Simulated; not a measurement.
**NbPO5 (P4/nmm): the host for defect calculations**

Aim: the runs on the perfect crystal NbPO5 (P4/nmm) that a defect calculation needs first.

Calculated with an electronic-structure code; plane-wave PAW DFT, PBEsol; relaxation of the defect-free supercell from random displacements, a test of the host's stability.

## 1. The structure

The cell holds 56 atoms: 8 Nb, 8 P and 40 O. Its edges and angles: a = 9.119 Å, b = 9.119 Å, c = 8.146 Å, α = 90.0°, β = 90.0°, γ = 90.0°.

## 2. Defect free supercell relaxed from displaced atoms

The input displaces the atoms at random before the relaxation, so that it can leave a symmetric saddle if there is one.

Input file pristine.rattled/input.yaml:

```yaml
crystal:
  lattice:
    - [6.4483437803, 6.4483437803, 0.0]
    - [-6.4483437803, 6.4483437803, 0.0]
    - [0.0, 0.0, 8.1460776387]
  atoms:
    - { symbol: Nb, position: [0.25, 0.75, 0.1107070113] }
    - { symbol: Nb, position: [0.75, 0.25, 0.1107070113] }
    - { symbol: Nb, position: [0.25, 0.25, 0.3892929887] }
    - { symbol: Nb, position: [0.75, 0.75, 0.3892929887] }
    - { symbol: P, position: [0.0, 0.0, 0.25] }
    - { symbol: P, position: [0.5, 0.5, 0.25] }
    - { symbol: P, position: [0.0, 0.5, 0.25] }
    - { symbol: P, position: [0.5, 0.0, 0.25] }
    - { symbol: O, position: [0.4024581716, 0.4024581716, 0.3581523462] }
    - { symbol: O, position: [0.9024581716, 0.9024581716, 0.3581523462] }
    - { symbol: O, position: [0.0975418284, 0.0975418284, 0.3581523462] }
    - { symbol: O, position: [0.5975418284, 0.5975418284, 0.3581523462] }
    - { symbol: O, position: [0.25, 0.25, 0.1064493494] }
    - { symbol: O, position: [0.75, 0.75, 0.1064493494] }
    - { symbol: O, position: [0.25, 0.75, 0.3935506506] }
    - { symbol: O, position: [0.75, 0.25, 0.3935506506] }
    - { symbol: O, position: [0.0975418284, 0.4024581716, 0.3581523462] }
    - { symbol: O, position: [0.5975418284, 0.9024581716, 0.3581523462] }
    - { symbol: O, position: [0.4024581716, 0.0975418284, 0.3581523462] }
    - { symbol: O, position: [0.9024581716, 0.5975418284, 0.3581523462] }
    - { symbol: O, position: [0.0975418284, 0.9024581716, 0.1418476538] }
    - { symbol: O, position: [0.5975418284, 0.4024581716, 0.1418476538] }
    - { symbol: O, position: [0.4024581716, 0.9024581716, 0.1418476538] }
    - { symbol: O, position: [0.9024581716, 0.4024581716, 0.1418476538] }
    - { symbol: O, position: [0.0975418284, 0.5975418284, 0.1418476538] }
    - { symbol: O, position: [0.5975418284, 0.0975418284, 0.1418476538] }
    - { symbol: O, position: [0.4024581716, 0.5975418284, 0.1418476538] }
    - { symbol: O, position: [0.9024581716, 0.0975418284, 0.1418476538] }
    - { symbol: Nb, position: [0.25, 0.75, 0.6107070113] }
    - { symbol: Nb, position: [0.75, 0.25, 0.6107070113] }
    - { symbol: Nb, position: [0.25, 0.25, 0.8892929887] }
    - { symbol: Nb, position: [0.75, 0.75, 0.8892929887] }
    - { symbol: P, position: [0.0, 0.0, 0.75] }
    - { symbol: P, position: [0.5, 0.5, 0.75] }
    - { symbol: P, position: [0.0, 0.5, 0.75] }
    - { symbol: P, position: [0.5, 0.0, 0.75] }
    - { symbol: O, position: [0.4024581716, 0.4024581716, 0.8581523462] }
    - { symbol: O, position: [0.9024581716, 0.9024581716, 0.8581523462] }
    - { symbol: O, position: [0.0975418284, 0.0975418284, 0.8581523462] }
    - { symbol: O, position: [0.5975418284, 0.5975418284, 0.8581523462] }
    - { symbol: O, position: [0.25, 0.25, 0.6064493494] }
    - { symbol: O, position: [0.75, 0.75, 0.6064493494] }
    - { symbol: O, position: [0.25, 0.75, 0.8935506506] }
    - { symbol: O, position: [0.75, 0.25, 0.8935506506] }
    - { symbol: O, position: [0.0975418284, 0.4024581716, 0.8581523462] }
    - { symbol: O, position: [0.5975418284, 0.9024581716, 0.8581523462] }
    - { symbol: O, position: [0.4024581716, 0.0975418284, 0.8581523462] }
    - { symbol: O, position: [0.9024581716, 0.5975418284, 0.8581523462] }
    - { symbol: O, position: [0.0975418284, 0.9024581716, 0.6418476538] }
    - { symbol: O, position: [0.5975418284, 0.4024581716, 0.6418476538] }
    - { symbol: O, position: [0.4024581716, 0.9024581716, 0.6418476538] }
    - { symbol: O, position: [0.9024581716, 0.4024581716, 0.6418476538] }
    - { symbol: O, position: [0.0975418284, 0.5975418284, 0.6418476538] }
    - { symbol: O, position: [0.5975418284, 0.0975418284, 0.6418476538] }
    - { symbol: O, position: [0.4024581716, 0.5975418284, 0.6418476538] }
    - { symbol: O, position: [0.9024581716, 0.0975418284, 0.6418476538] }
basis:
  ecutwfc: 420
  xc_grid: 2
hamiltonian:
  xc: pbesol
kpoints:
  mp_grid: { grid: [1, 1, 1] }
scf:
  occupations: { method: fermi_dirac, width: 0.01 }
  max_iter: 80
output:
  forces: true
relax:
  f_tol: 0.01
  max_steps: 120
  random_displacement: { amplitude: 0.08, seed: 57 }
checkpoint:
  write: "../pristine.rattled.run"
  compress: false
  write_wavefunctions: false
  write_every: 100000
```

On the command line:

```sh
$ dft run input.yaml --threads 4 --pin off --max-ram 7536MiB --backend cpu --events-out ev --progress --plain --runs-dir out
```

Numbers of over 12 decimals in the logs are rounded to 6 here.

Log:

```text
[... repeated set-up lines and file paths are left out, and long positions are rounded to six places ...]
Engine: dft, aarch64-unknown-linux-gnu
Pseudopotentials: kind: paw
Pseudopotential: Nb, paw, valence charge 13, recommended cutoff 420 eV (normal), Nb.paw
Pseudopotential: P, paw, valence charge 5, recommended cutoff 420 eV (normal), P.paw
Pseudopotential: O, paw, valence charge 6, recommended cutoff 420 eV (normal), O.paw
Functional definition: PBEsol
  exchange = pbesol_x
  correlation = pbesol_c
Crystal: 56 atoms, lattice volume = 677.446 Å³
Basis set: ecut = 420 eV, 13311 PW (Γ), exchange–correlation on 128×128×120 points (8 copies of the dense FFT grid, shifted against one another)
Bands: 248, of which v1, the nominal top of the filled ones, is band 192 counted from 1 (191 counted from 0)
Symmetry: 1 space group operations
k-points: 1
Non-local potential: Nb, projectors of the file, l = 0: 3, l = 1: 2, l = 2: 2, l = 3: 1
Non-local potential: P, projectors of the file, l = 0: 2, l = 1: 2, l = 2: 2
Non-local potential: O, projectors of the file, l = 0: 2, l = 1: 2, l = 2: 1
PAW form: soft (Blöchl's): semilocal exchange-correlation on the pseudo side does not see the compensation charge
PAW frozen core: Nb, regenerated for the run's functional, and the local potential with it (the file was generated under x = pbe(κ = 0.804, μ = 0.219515), c = pbe(β = 0.066725))
PAW frozen core: P, regenerated for the run's functional, and the local potential with it (the file was generated under x = pbe(κ = 0.804, μ = 0.219515), c = pbe(β = 0.066725))
PAW frozen core: O, regenerated for the run's functional, and the local potential with it (the file was generated under x = pbe(κ = 0.804, μ = 0.219515), c = pbe(β = 0.066725))
PAW one-centre angular grid: Nb, 590 points (default); XC on 64 Gauss nodes
PAW one-centre angular grid: P, 110 points (default); XC on 64 Gauss nodes
PAW one-centre angular grid: O, 110 points (default); XC on 64 Gauss nodes
Initial density: superposition of atomic densities (neutral atoms: chi_scale 0, normalization atom), corrected by the library's trained network
Initial wavefunctions: pseudopotential atomic-orbital guess
Functional: x = pbesol(κ = 0.804, μ = 0.123457), c = pbesol(β = 0.046)
SCF iter   1: F=—  HF=-64350.817839 eV  |F-HF|=—  |Δ(HF+E_count)|=         —  Δρ=1.40e-2  dr2=1.03e0  ethr=1.77e-3  ⟨swp⟩=6.0  Hψ=1118  notcnv=0  defer=25
preconditioner: auto → Resta (q_TF=auto, 2.482 Å⁻¹)  ε∞=4.7  [insulator: Δε(μ)=2.341 eV  Ē_g=13.249 eV  σ=0.010 eV  W_gap=1.00  n_scr=162 (ndim 8)  ℏωp=25.5 eV  f_vac=0.072  D(μ)=0.00/eV (n_scr^D=0)  ε∞_Penn≈4.7]
SCF iter   2: F=—  HF=-64350.585326 eV  |F-HF|=—  |Δ(HF+E_count)|=   2.33e-1  Δρ=3.89e-3  dr2=1.01e-1  ethr=2.69e-4  ⟨swp⟩=3.0  Hψ=414  notcnv=0  defer=48
SCF iter   3: F=—  HF=-64350.570106 eV  |F-HF|=—  |Δ(HF+E_count)|=   1.52e-2  Δρ=2.10e-3  dr2=2.09e-2  ethr=2.63e-5  ⟨swp⟩=3.0  Hψ=361  notcnv=0  defer=48
SCF iter   4: F=—  HF=-64350.569095 eV  |F-HF|=—  |Δ(HF+E_count)|=   1.01e-3  Δρ=1.17e-3  dr2=1.12e-2  ethr=5.46e-6  ⟨swp⟩=3.0  Hψ=370  notcnv=0  defer=48
SCF iter   5: F=—  HF=-64350.567570 eV  |F-HF|=—  |Δ(HF+E_count)|=   1.52e-3  Δρ=3.44e-4  dr2=8.80e-4  ethr=2.92e-6  ⟨swp⟩=3.0  Hψ=333  notcnv=0  defer=48
SCF iter   6: F=—  HF=-64350.569465 eV  |F-HF|=—  |Δ(HF+E_count)|=   1.89e-3  Δρ=2.18e-4  dr2=3.60e-4  ethr=2.29e-7  ⟨swp⟩=3.0  Hψ=385  notcnv=0  defer=48
SCF iter   7: F=—  HF=-64350.569487 eV  |F-HF|=—  |Δ(HF+E_count)|=   2.20e-5  Δρ=7.52e-5  dr2=3.78e-5  ethr=9.37e-8  ⟨swp⟩=3.0  Hψ=330  notcnv=0  defer=48
SCF iter   8: F=—  HF=-64350.569503 eV  |F-HF|=—  |Δ(HF+E_count)|=   1.58e-5  Δρ=4.46e-5  dr2=1.34e-5  ethr=9.86e-9  ⟨swp⟩=3.0  Hψ=353  notcnv=0  defer=48
SCF iter   9: F=—  HF=-64350.569508 eV  |F-HF|=—  |Δ(HF+E_count)|=   5.25e-6  Δρ=1.87e-5  dr2=2.62e-6  ethr=3.50e-9  ⟨swp⟩=2.0  Hψ=329  notcnv=0  defer=48
SCF iter  10: F=-64350.569509 eV  HF=-64350.569509 eV  |F-HF|=2.39e-8  |Δ(HF+E_count)|=   4.77e-7  Δρ=9.37e-6  dr2=6.16e-7  ethr=6.51e-10  ⟨swp⟩=4.0  Hψ=719  notcnv=0
SCF 1 converged in 10 iterations: F = -64350.569509 eV  dr2 = 6.16e-7
  greatest PAW one-centre occupation: 0.998 electrons in one spin orbital (limit 2), on the Nb atom at site 3 (counted from 0), in its partial waves of l = 0
relax step   1: F+E_penalty+E_count = -64350.56950859 eV  Δ(F+E_penalty+E_count) = +0.000e0 eV  max|allowed force component| = 6.371e0 eV/Å  Δτ_max = 0.0000 Å  (10 SCF iters, dr2 threshold 2.50e-6 eV, accepted)
[... the SCF cycles and remarks between the steps are left out from here to the last step ...]
relax step   2: F+E_penalty+E_count = -64353.86481976 eV  Δ(F+E_penalty+E_count) = -3.295e0 eV  max|allowed force component| = 3.577e0 eV/Å  Δτ_max = 0.1621 Å  (8 SCF iters, dr2 threshold 1.00e-4 eV, accepted)
relax step   3: F+E_penalty+E_count = -64355.33115967 eV  Δ(F+E_penalty+E_count) = -1.466e0 eV  max|allowed force component| = 2.171e-1 eV/Å  Δτ_max = 0.1292 Å  (8 SCF iters, dr2 threshold 1.00e-4 eV, accepted)
relax step   4: F+E_penalty+E_count = -64355.38042567 eV  Δ(F+E_penalty+E_count) = -4.927e-2 eV  max|allowed force component| = 2.401e-2 eV/Å  Δτ_max = 0.0731 Å  (8 SCF iters, dr2 threshold 2.94e-6 eV, accepted)
SCF iter   1: F=—  HF=-64355.381275 eV  |F-HF|=—  |Δ(HF+E_count)|=         —  Δρ=1.40e-3  dr2=5.73e-3  ethr=1.83e-5  ⟨swp⟩=4.0  Hψ=504  notcnv=0  defer=46
SCF iter   2: F=—  HF=-64355.380338 eV  |F-HF|=—  |Δ(HF+E_count)|=   9.37e-4  Δρ=7.71e-4  dr2=1.87e-3  ethr=1.49e-6  ⟨swp⟩=2.0  Hψ=321  notcnv=0  defer=46
SCF iter   3: F=—  HF=-64355.380049 eV  |F-HF|=—  |Δ(HF+E_count)|=   2.89e-4  Δρ=3.12e-4  dr2=6.02e-4  ethr=4.86e-7  ⟨swp⟩=2.0  Hψ=327  notcnv=0  defer=46
SCF iter   4: F=—  HF=-64355.379972 eV  |F-HF|=—  |Δ(HF+E_count)|=   7.70e-5  Δρ=7.23e-5  dr2=2.29e-5  ethr=1.57e-7  ⟨swp⟩=2.0  Hψ=330  notcnv=0  defer=46
SCF iter   5: F=—  HF=-64355.381414 eV  |F-HF|=—  |Δ(HF+E_count)|=   1.44e-3  Δρ=4.03e-5  dr2=9.66e-6  ethr=5.96e-9  ⟨swp⟩=3.0  Hψ=415  notcnv=0  defer=46
SCF iter   6: F=—  HF=-64355.381415 eV  |F-HF|=—  |Δ(HF+E_count)|=   6.25e-7  Δρ=1.08e-5  dr2=8.04e-7  ethr=2.52e-9  ⟨swp⟩=2.0  Hψ=330  notcnv=0  defer=46
SCF iter   7: F=—  HF=-64355.381415 eV  |F-HF|=—  |Δ(HF+E_count)|=   2.71e-7  Δρ=6.82e-6  dr2=3.27e-7  ethr=2.09e-10  ⟨swp⟩=2.0  Hψ=339  notcnv=0  defer=46
SCF iter   8: F=-64355.381415 eV  HF=-64355.381415 eV  |F-HF|=2.38e-8  |Δ(HF+E_count)|=   4.43e-8  Δρ=1.67e-6  dr2=2.35e-8  ethr=2.60e-11  ⟨swp⟩=3.0  Hψ=805  notcnv=0
SCF 5 converged in 8 iterations: F = -64355.381415 eV  dr2 = 2.35e-8
relax step   5: F+E_penalty+E_count = -64355.38141495 eV  Δ(F+E_penalty+E_count) = -9.893e-4 eV  max|allowed force component| = 4.889e-3 eV/Å  Δτ_max = 0.0145 Å  (8 SCF iters, accepted)
SCF converged after 8 iterations
Free energy (F): -64355.381415 eV
Harris-Foulkes:  -64355.381415 eV  (|F-HF|=2.38e-8)
Internal energy: -64355.381415 eV  (E = F + TS)
E sigma→0 (E₀):  -64355.381415 eV
Fermi energy:    7.239447 eV
--- Per-component energies (eV) ---
  E_band       = -2423.239665
  E_kinetic    = 10821.767113
  E_local      = -25815.269187  (includes V_loc(G=0)·N_el)
  E_nonlocal   = 3112.354379
  E_hartree    = 8875.707368
  E_xc         = -4801.451994
  E_vxc        = -5927.734552  (∫ρ·V_xc dr)
  E_paw        = -34674.200665  (= ΣΔE_a)
  E_vpaw       = -2365.872669  (= ΣTr[D̂ρ^β])
  E_aug_tail   = 0.099200  (compensation charges beyond the density's cutoff)
  E_ewald      = -21877.677585
  E_core_change = 3.289956  (= ΣΔE_core)
  E_smearing   = -0.000000  (= −TS)
  E_closure    = -0.000000  (closes the sum)
  Σ components = -64355.381415   (vs F -64355.381415, Δ=0.00e0)
--- Forces (eV/Å), atoms counted from 1 ---
  atom   1  Nb    -0.00095966     0.00098111    -0.00101379
  atom   2  Nb    -0.00041662    -0.00202928    -0.00303479
  atom   3  Nb     0.00109526     0.00184867    -0.00126604
  atom   4  Nb    -0.00123529     0.00205825     0.00296586
  atom   5  P      0.00202336     0.00424951     0.00209463
  atom   6  P     -0.00091944     0.00104171    -0.00232231
  atom   7  P      0.00183558    -0.00061040     0.00189489
  atom   8  P     -0.00223226    -0.00276512     0.00090961
  atom   9  O      0.00118331    -0.00108429    -0.00009654
  atom  10  O      0.00093819    -0.00292653    -0.00062107
  atom  11  O     -0.00081732     0.00008930    -0.00204817
  atom  12  O     -0.00017047     0.00090245    -0.00245895
  atom  13  O      0.00151100     0.00134693     0.00029394
  atom  14  O     -0.00044986    -0.00007332    -0.00027758
  atom  15  O     -0.00262774     0.00004661    -0.00280748
  atom  16  O      0.00112602     0.00141206     0.00057344
  atom  17  O     -0.00068414    -0.00079027    -0.00116123
  atom  18  O      0.00158243    -0.00181259    -0.00197595
  atom  19  O     -0.00192885    -0.00136243    -0.00024377
  atom  20  O     -0.00141853    -0.00423917    -0.00147604
  atom  21  O      0.00002583     0.00210305     0.00089736
  atom  22  O      0.00380243     0.00114417     0.00055529
  atom  23  O     -0.00007782    -0.00000104     0.00260373
  atom  24  O      0.00087033    -0.00310459     0.00160394
  atom  25  O     -0.00281670     0.00203588    -0.00031472
  atom  26  O     -0.00063069     0.00489001     0.00100429
  atom  27  O     -0.00056193    -0.00023255     0.00034718
  atom  28  O     -0.00300444    -0.00023849     0.00207673
  atom  29  Nb     0.00066652    -0.00059697     0.00067081
  atom  30  Nb    -0.00011229    -0.00019774    -0.00330589
  atom  31  Nb    -0.00057273     0.00154463     0.00128010
  atom  32  Nb     0.00007204     0.00167452     0.00246832
  atom  33  P      0.00084942     0.00052270    -0.00318823
  atom  34  P     -0.00036371     0.00229495     0.00186052
  atom  35  P      0.00051503    -0.00049468    -0.00094109
  atom  36  P      0.00086462    -0.00096860    -0.00185510
  atom  37  O      0.00106183    -0.00035759     0.00098144
  atom  38  O      0.00157290    -0.00402625    -0.00049285
  atom  39  O     -0.00044900     0.00345860    -0.00189447
  atom  40  O     -0.00003970     0.00154735    -0.00001641
  atom  41  O      0.00062428    -0.00071399     0.00120314
  atom  42  O      0.00098905     0.00186955     0.00208816
  atom  43  O      0.00113154     0.00206662     0.00006782
  atom  44  O     -0.00167287    -0.00087329    -0.00125179
  atom  45  O      0.00005739    -0.00166770     0.00053869
  atom  46  O      0.00296517    -0.00011738    -0.00219882
  atom  47  O     -0.00149809    -0.00324478    -0.00195494
  atom  48  O     -0.00284322    -0.00144381    -0.00054958
  atom  49  O      0.00166785    -0.00103127     0.00169839
  atom  50  O      0.00179884     0.00178343     0.00173888
  atom  51  O      0.00163758    -0.00178504     0.00191958
  atom  52  O      0.00056673    -0.00171716     0.00187517
  atom  53  O     -0.00013729     0.00067656     0.00045781
  atom  54  O     -0.00143861     0.00154128    -0.00029064
  atom  55  O     -0.00075216    -0.00131802     0.00125648
  atom  56  O     -0.00220229    -0.00127456     0.00112961
  max |Σ_I F_I| component: 3.10e-5 eV/Å
--- Relaxed structure (5 steps of the walk, 5 accepted, 0 SCFs on fresh bases) ---
  F+E_penalty+E_count = -64355.38141495 eV   max|allowed force component| = 4.889e-3 eV/Å
  atoms:
    - { symbol: Nb, position: [0.250596, 0.749395, 0.110058] }
    - { symbol: Nb, position: [0.750603, 0.249522, 0.110096] }
    - { symbol: Nb, position: [0.250053, 0.249829, 0.391840] }
    - { symbol: Nb, position: [0.750053, 0.749925, 0.391788] }
    - { symbol: P, position: [0.000339, -0.000415, 0.250849] }
    - { symbol: P, position: [0.500376, 0.499602, 0.250903] }
    - { symbol: P, position: [0.000341, 0.499743, 0.251061] }
    - { symbol: P, position: [0.500303, -0.000257, 0.250947] }
    - { symbol: O, position: [0.403866, 0.401062, 0.358893] }
    - { symbol: O, position: [0.903788, 0.901158, 0.358969] }
    - { symbol: O, position: [0.095939, 0.099567, 0.358589] }
    - { symbol: O, position: [0.595904, 0.599596, 0.358666] }
    - { symbol: O, position: [0.254873, 0.247620, 0.106856] }
    - { symbol: O, position: [0.755010, 0.746614, 0.106819] }
    - { symbol: O, position: [0.246621, 0.754077, 0.395058] }
    - { symbol: O, position: [0.746367, 0.253430, 0.395043] }
    - { symbol: O, position: [0.099738, 0.403498, 0.359077] }
    - { symbol: O, position: [0.599797, 0.903584, 0.358978] }
    - { symbol: O, position: [0.401228, 0.095471, 0.358815] }
    - { symbol: O, position: [0.901403, 0.595614, 0.358870] }
    - { symbol: O, position: [0.099328, 0.903864, 0.142963] }
    - { symbol: O, position: [0.599444, 0.404022, 0.142917] }
    - { symbol: O, position: [0.404926, 0.899863, 0.143051] }
    - { symbol: O, position: [0.904897, 0.399928, 0.143146] }
    - { symbol: O, position: [0.097073, 0.598311, 0.143140] }
    - { symbol: O, position: [0.596890, 0.098457, 0.143069] }
    - { symbol: O, position: [0.400977, 0.595976, 0.142962] }
    - { symbol: O, position: [0.900959, 0.095953, 0.142922] }
    - { symbol: Nb, position: [0.250576, 0.749587, 0.610072] }
    - { symbol: Nb, position: [0.750575, 0.249609, 0.610076] }
    - { symbol: Nb, position: [0.250022, 0.249935, 0.891830] }
    - { symbol: Nb, position: [0.750022, 0.749960, 0.891795] }
    - { symbol: P, position: [0.000392, -0.000254, 0.750912] }
    - { symbol: P, position: [0.500327, 0.499697, 0.750794] }
    - { symbol: P, position: [0.000236, 0.499885, 0.750925] }
    - { symbol: P, position: [0.500270, -0.000145, 0.751144] }
    - { symbol: O, position: [0.403810, 0.401149, 0.858766] }
    - { symbol: O, position: [0.903775, 0.901144, 0.858758] }
    - { symbol: O, position: [0.095893, 0.099598, 0.858894] }
    - { symbol: O, position: [0.595851, 0.599664, 0.858597] }
    - { symbol: O, position: [0.255003, 0.247332, 0.606863] }
    - { symbol: O, position: [0.754897, 0.746560, 0.606808] }
    - { symbol: O, position: [0.246457, 0.754026, 0.895040] }
    - { symbol: O, position: [0.746577, 0.253581, 0.895074] }
    - { symbol: O, position: [0.099743, 0.403559, 0.858705] }
    - { symbol: O, position: [0.599715, 0.903578, 0.859097] }
    - { symbol: O, position: [0.401255, 0.095587, 0.859074] }
    - { symbol: O, position: [0.901274, 0.595522, 0.858962] }
    - { symbol: O, position: [0.099482, 0.904236, 0.642909] }
    - { symbol: O, position: [0.599397, 0.404083, 0.642846] }
    - { symbol: O, position: [0.404881, 0.900076, 0.643160] }
    - { symbol: O, position: [0.904783, 0.400143, 0.642919] }
    - { symbol: O, position: [0.096842, 0.598690, 0.643114] }
    - { symbol: O, position: [0.596946, 0.098550, 0.643337] }
    - { symbol: O, position: [0.400933, 0.596103, 0.642889] }
    - { symbol: O, position: [0.901075, 0.096226, 0.643029] }
```

Elapsed: 44 s, on 4 threads of Arm Neoverse N1, shared host; peak memory 0.83 GiB; 2.3 min of CPU time.

Step by step:

```csv
step,energy less that of the first step (eV),largest force component (eV/Å)
1,0.0000,6.3711
2,-3.2953,3.5769
3,-4.7617,0.2171
4,-4.8109,0.0240
5,-4.8119,0.0049
```

The atoms that moved most (Å, from the sites as typed, ahead of the random displacement, the mean shift of all atoms taken out):

```csv
atom,dx,dy,dz,length
O43,-0.052,0.001,0.004,0.052
O15,-0.052,0.003,0.005,0.052
O14,0.051,0.009,-0.005,0.052
O42,0.050,0.008,-0.005,0.051
O16,-0.049,-0.003,0.004,0.049
O44,-0.049,-0.001,0.005,0.049
O41,0.046,0.013,-0.004,0.048
O13,0.043,0.014,-0.004,0.046
```

The relaxation ends 86 meV an atom lower than the displaced start, with a largest force component of 0.0049 eV/Å.

## 3. Outcome

| Quantity | Value |
| --- | --- |
| symmetric supercell less the displaced and relaxed one | 0.001 eV |

In words: The energy fell by 4.812 eV from the randomly displaced start; against the sites as typed, O43 ends farthest off, by 0.05 Å, once the mean shift is taken out. The displaced cell ends within 0.01 eV of the symmetric one, so no lower structure shows in this supercell. All at zero temperature.

[Logs are printed without paths, hosts, clocks, repeated set-up lines and the standing remarks that a program may print on its own settings, such as how far it seeks lower states.]

[Hosts, paths, dates, database ids (printed as entryN), source tags and the programs' standing remarks are cut or masked in the printed files.]

[Runs of the host that timed out are not shown.]

[For some hosts the program warned that the k-mesh of the response run may be too coarse for force constants and the static dielectric constant; such warnings are not always shown.]
